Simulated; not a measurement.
# Charge state 0 of Mg_i (void) in SnO2 (P4_2/mnm), part 2 of 2

How does the lattice of SnO2 (P4_2/mnm) respond to Mg_i (void) at charge 0, and which states lie at the filling edge? The model is a cell of 72 host atoms with 1 Mg put in.

Plane-wave PAW DFT, r2SCAN; relaxation and single points of a defect supercell.

So far: The starting structure; Relaxation, r2SCAN.

## 3. Levels and charges at this geometry

Level of this step: plane-wave PAW DFT, r2SCAN; single point of a neutral defect supercell on the structure relaxed with r2SCAN; PAW set soft_1.

Defect states can disperse in a cell of this size, so the energy is taken again at a 2×2×2 shifted mesh, on the relaxed structure. This run also reports how far each state near the gap is spread.

The sampling is now a 2×2×2 shifted mesh.

q0.point/input.yaml reads:

```yaml
crystal:
  checkpoint: "../q0.relax.run"
  host: checkpoint
basis:
  ecutwfc: 500
  xc_grid: 2
hamiltonian:
  xc: r2scan
  pseudopotentials: { kind: paw, paw: { folder: soft_1 } }
kpoints:
  mp_grid: { grid: [2, 2, 2], shift: [0.5, 0.5, 0.5] }
scf:
  occupations: { method: fermi_dirac, width: 0.01 }
  max_iter: 60
output:
  forces: true
  eigenvalues: true
  charged_corrections:
    epsilon: [4.6, 4.6, 4.91]
    static_epsilon: [13.48, 13.48, 10.42]
    defect_position: [0.0, 0.25, 0.75]
  eigenstates: { localisation: true }
  populations: true
  band_densities: [{ bands: [v1, v1] }, { bands: [c1, c1] }]
  write_density: true
  write_potential: true
  volumetric_format: npy
checkpoint:
  read: "../q0.relax.run"
  write: "../q0.point.run"
  compress: false
  write_wavefunctions: false
  write_every: 100000
```

Launch:

```bash
> dft run input.yaml --threads 4 --pin off --max-ram 15073MiB --backend cpu --events-out ev --progress --plain --runs-dir out
```

Numbers of over 12 decimals in the logs are rounded to 6 here.

The log of the run:

```text
[...]
crystal.checkpoint: the structure is that of <dir>, a `relax` run, at its step 7: its result, under r2scan at a charge of 0 e; 73 atoms read, 0 with a starting moment; crystal.structure_sha256 for this input is
[...]
Crystal: 73 atoms, lattice volume = 869.415 Å³
Basis set: ecut = 500 eV, 22119 PW (Γ), exchange–correlation on 144×144×144 points (8 copies of the dense FFT grid, shifted against one another)
Bands: 390, of which v1, the nominal top of the filled ones, is band 317 counted from 1 (316 counted from 0)
Symmetry: 1 space group operations
[...]
k-points: 4 of 8 (time reversal used)
[...]
SCF iter   7: F=-174157.200786 eV  HF=-174157.200786 eV  |F-HF|=3.78e-10  |Δ(HF+E_count)|=   2.00e-8  Δρ=6.90e-7  dr2=4.05e-9  dr2_τ=2.87e-10  ethr=1.58e-11  ⟨swp⟩=13.5  Hψ=11321  notcnv=0
SCF 1 converged in 7 iterations: F = -174157.200786 eV  dr2 = 4.05e-9
[...]
SCF converged after 7 iterations
Free energy (F): -174157.200786 eV
[...]
Internal energy: -174157.200786 eV  (E = F + TS)
E sigma→0 (E₀):  -174157.200786 eV
Fermi energy:    12.652780 eV
[...]
--- Forces (eV/Å), atoms counted from 1 ---
  atom   1  Sn    -0.00392662    -0.00134069    -0.00011419
  atom   2  Sn     0.00747368    -0.00051007     0.00639526
  [... 6 atoms left out ...]
  atom   9  O      0.00466425    -0.02775950     0.00060318
  [... 3 atoms left out ...]
  atom  13  Sn    -0.00158475    -0.01279725    -0.00571755
  atom  14  Sn    -0.00137639     0.00106777    -0.01341006
  atom  15  O      0.00140406    -0.02554884    -0.00685513
  [... 1 atom left out ...]
  atom  17  O      0.01834527     0.00317657     0.03131564
  [... 28 atoms left out ...]
  atom  46  O     -0.00346471     0.02702029     0.00318758
  [... 2 atoms left out ...]
  atom  49  Sn    -0.00015350     0.01053463    -0.00156034
  [... 2 atoms left out ...]
  atom  52  O     -0.00176066     0.02735934    -0.00159351
  [... 1 atom left out ...]
  atom  54  O     -0.02050708     0.00380736    -0.03774425
  [... 18 atoms left out ...]
  atom  73  Mg    -0.00027007    -0.00479394    -0.01735198
  max |Σ_I F_I| component: 1.81e-3 eV/Å
--- Band table (eV) ---
[...]
[... further k-points left out ...]
--- Löwdin populations: 73 sites ---
  site symbol       q [e]
     0     Sn     12.1737
     1     Sn     12.1908
  [... 6 atoms left out ...]
     8      O      6.9260
  [... 3 atoms left out ...]
    12     Sn     12.2218
    13     Sn     12.2546
    14      O      6.9271
  [... 1 atom left out ...]
    16      O      6.9515
  [... 28 atoms left out ...]
    45      O      6.9260
  [... 2 atoms left out ...]
    48     Sn     12.2216
  [... 2 atoms left out ...]
    51      O      6.9271
  [... 1 atom left out ...]
    53      O      6.9516
  [... 18 atoms left out ...]
    72     Mg      8.3571
  spilling = 0.005055 (of n_electrons = 634.000000)
--- Band densities, each state counted as filled ---
  window                                       electrons  max residual (eV)  cut levels
  bands: [v1, v1]                               2.000000             3.3e-9           0
  bands: [c1, c1]                               2.000000             8.9e-5           0
```

The job ended after 3.5 min (4 threads of Arm Neoverse V1, shared host; peak memory 7.3 GiB; 14 min of CPU time).

Under r2SCAN at a 2×2×2 shifted mesh the largest force component on this structure is 0.04 eV/Å.

States next to the filling edge at the first k-point, on the run's own zero (eigenstates.tsv). The participation number counts the atoms that a state is spread over, of 73; bands count from 0.

| spin | band | energy (eV) | occupation | participation | largest share on | share |
| --- | --- | --- | --- | --- | --- | --- |
| both | 311 | 8.548 | 2.00 | 25.6 | O4 | 0.08 |
| both | 312 | 8.622 | 2.00 | 28.3 | O57 | 0.08 |
| both | 313 | 8.635 | 2.00 | 29.9 | O29 | 0.07 |
| both | 314 | 8.694 | 2.00 | 31.6 | O21 | 0.06 |
| both | 315 | 8.957 | 2.00 | 36.9 | O57 | 0.05 |
| both | 316 | 11.916 | 2.00 | 68.6 | Sn32 | 0.02 |
| both | 317 | 13.387 | 0.00 | 63.1 | Sn32 | 0.03 |
| both | 318 | 13.488 | 0.00 | 68.2 | Sn32 | 0.02 |
| both | 319 | 13.653 | 0.00 | 64.0 | Sn2 | 0.03 |
| both | 320 | 14.201 | 0.00 | 57.9 | Sn13 | 0.03 |
| both | 321 | 14.452 | 0.00 | 50.6 | Sn8 | 0.04 |

Under r2SCAN at the first k-point of a 2×2×2 shifted mesh, the highest filled state is spread over 69 of 73 atoms, and the lowest empty one, 1.47 eV above it, is spread over 63 of 73 atoms.

Löwdin populations of the atoms near the centre, and their excess over far atoms of the same element, which can also hold differences between inequivalent host sites (the log counts sites from 0):

| atom | distance from the centre (Å) | electrons | excess |
| --- | --- | --- | --- |
| Mg73 | 0.78 | 8.357 | - |
| O52 | 1.69 | 6.927 | 0.061 |
| O15 | 1.70 | 6.927 | 0.061 |
| O17 | 2.05 | 6.952 | 0.086 |
| O54 | 2.06 | 6.952 | 0.086 |
| Sn13 | 2.62 | 12.222 | 0.052 |
| Sn49 | 2.62 | 12.222 | 0.052 |
| O46 | 2.73 | 6.926 | 0.060 |

Smooth density of the highest filled band in the ac plane at fractional y = 0.250, through the centre, with atoms of Sn and Mg within 0.45 Å of it.

Ten even steps from '0' (-4.11 × 1e-3 Å⁻³) to '9' (9.17 × 1e-3 Å⁻³), each cell a mean:
```
333333443333333333344433333
333346775433333334567653333
333478656653333345655786433
334697103754333346610497533
334699435754333346743697543
334468987543333334678985433
333345664333333333456643333
333333443333333333334433333
333334543333333333345443333
333457876433333334578864333
334589767653333345766897433
334697204754333346610498543
334588424654333346632597433
333457776543333334667764333
333334554333333333455543333
333333333333333333333333333
333333443333333333344433333
333345665433333333466653333
333466556643333345665675433
333575115753333346630266433
333576336653333345742476433
333456776543333334667764333
333334554333333333345433333
333333333333333333333333333
```
Columns run along a (9.5 Å), rows up along c (9.6 Å). Atoms in or near the plane, at fractional coordinates: Sn at (0.25, 0.17), Sn at (0.26, 0.50), Sn at (0.26, 0.84), Sn at (0.75, 0.17), Sn at (0.74, 0.50), Sn at (0.74, 0.84), Mg at (0.00, 0.67).

Smooth density of the lowest empty band in the ac plane at fractional y = 0.250, through the centre, with atoms of Sn and Mg within 0.45 Å of it.

Ten steps, logarithmic in the rise over the least value, from '0' (-0.33 × 1e-2 Å⁻³) to '9' (1.10 × 1e-2 Å⁻³), each cell a mean:
```
666677777666666666777777666
777778888776666667788887777
777899888877666677888998777
677899607887666778850899877
677899878887666778877999877
677799998877666677899998776
767778887766666667788887767
776677777776666667777776667
776677887766666667778877667
677789998776666677889987776
677899988877666778889998777
677899637887666778863899877
777899768877666778876899777
777789988777666677888988777
666677877766666666778877666
666777777766666667777777666
666677777666666666777777666
666677777766666667777777666
667777777776666677777777766
667777667776666677776777766
667777777776666677777777766
666777777776666667777777766
666677777666666666777776666
666777777766666667777777666
```
Columns run along a (9.5 Å), rows up along c (9.6 Å). Atoms in or near the plane, at fractional coordinates: Sn at (0.25, 0.17), Sn at (0.26, 0.50), Sn at (0.26, 0.84), Sn at (0.75, 0.17), Sn at (0.74, 0.50), Sn at (0.74, 0.84), Mg at (0.00, 0.67).

Valence density in the ac plane at fractional y = 0.250, through the centre, with atoms of Sn and Mg within 0.45 Å of it. It is the smooth field of the valence electrons, not physical close to the nuclei.

Values in e/Å³, 13 rows by 16 columns, each cell a mean:
```
 0  0  0  0  1  0  0  0  0  0  0  0  0  0  0  0
 0  0  0  4  7  2  0  0  0  0  1  6  6  1  0  0
 0  0  0  3  7  2  0  0  0  0  1  6  5  1  0  0
 6  0  0  0  0  0  0  0  0  0  0  0  0  0  0  3
13  0  0  0  0  0  0  0  0  0  0  0  0  0  0  7
 0  0  0  2  3  1  0  0  0  0  0  3  3  0  0  0
 0  0  0  5 10  2  0  0  0  0  1  8  8  1  0  0
 0  0  0  1  2  1  0  0  0  0  0  1  1  0  0  0
 0  0  0  0  0  0  0  0  0  0  0  0  0  0  0  0
 0  0  0  1  1  0  0  0  0  0  0  1  1  0  0  0
 0  0  1  6  9  1  0  0  0  0  1  6  9  1  0  0
 0  0  0  3  4  1  0  0  0  0  0  3  4  1  0  0
 0  0  0  0  0  0  0  0  0  0  0  0  0  0  0  0
```
Columns run along a (9.5 Å), rows up along c (9.6 Å). Atoms in or near the plane, at fractional coordinates: Sn at (0.25, 0.17), Sn at (0.26, 0.50), Sn at (0.26, 0.84), Sn at (0.75, 0.17), Sn at (0.74, 0.50), Sn at (0.74, 0.84), Mg at (0.00, 0.67).

From the caveats of place-levels on the r2SCAN run of this state at a 2×2×2 shifted mesh, each cut to its opening words:

- charge 0: a band-filling correction moves a carrier to the host's band edge, which changes its energy by -0.995 eV
- charge 0: its displacements don't fall off away from the defect: farther atoms stand 0.049 Å off the host's places

## 4. Outcome

```
charge                                                                 : 0
total moment                                                           : none, the run has no spin polarisation
energy gained in the first finished relaxation of this state as set up : 4.47 eV, from the start as set up
largest displacement from the places given at the start                : 0.78 Å
neighbours of Mg73                                                     : O 1.90, O 1.90, O 2.12, O 2.13, O 2.13, O 2.13 Å
highest filled state at the first k-point                              : spread over 69 of 73 atoms
lowest empty state at the first k-point                                : 1.47 eV above it, spread over 63 of 73 atoms
```

**Reading.** At charge 0 the cell relaxes by 4.47 eV from its start (a figure that depends in part on that start) in its first finished relaxation; after the last one (r2SCAN) atoms stand up to 0.78 Å from the places given at the start; at the first k-point the highest filled state is spread over 69 of 73 atoms and the lowest empty one lies 1.47 eV above it. place-levels (r2SCAN) holds charge 0 at 0 μB, and puts (+1/0) at 1.80 eV (with band filling) (no change of the lowest state) above the valence top, with a gap of 1.80 eV. The energy fell by 4.470 eV from the randomly displaced start; against the sites as typed, Mg73 ends farthest off, by 0.78 Å, once the mean shift is taken out. Mg73 ends 0.78 Å from where it was put, so the defect's name tells the start alone. Under r2SCAN at a 2×2×2 shifted mesh, the place-levels run that reads this state adds a band-filling term of -0.99 eV, which it does where it finds carriers beyond a band edge of the host. Keep in mind: r2SCAN makes the gap too small and tends to spread out bound carriers; spin–orbit coupling, which can matter with heavy atoms, is left out.

[Logs are printed without paths, hosts, clocks, repeated set-up lines and the standing remarks that a program may print on its own settings, such as how far it seeks lower states.]

[Hosts, paths, dates, database ids (printed as entryN), source tags and the programs' standing remarks are cut or masked in the printed files.]

[A defect's name tells the site on which it was built; relaxed atoms can leave that site.]

[For some hosts the program warned that the k-mesh of the response run may be too coarse for force constants and the static dielectric constant; such warnings are not shown here.]
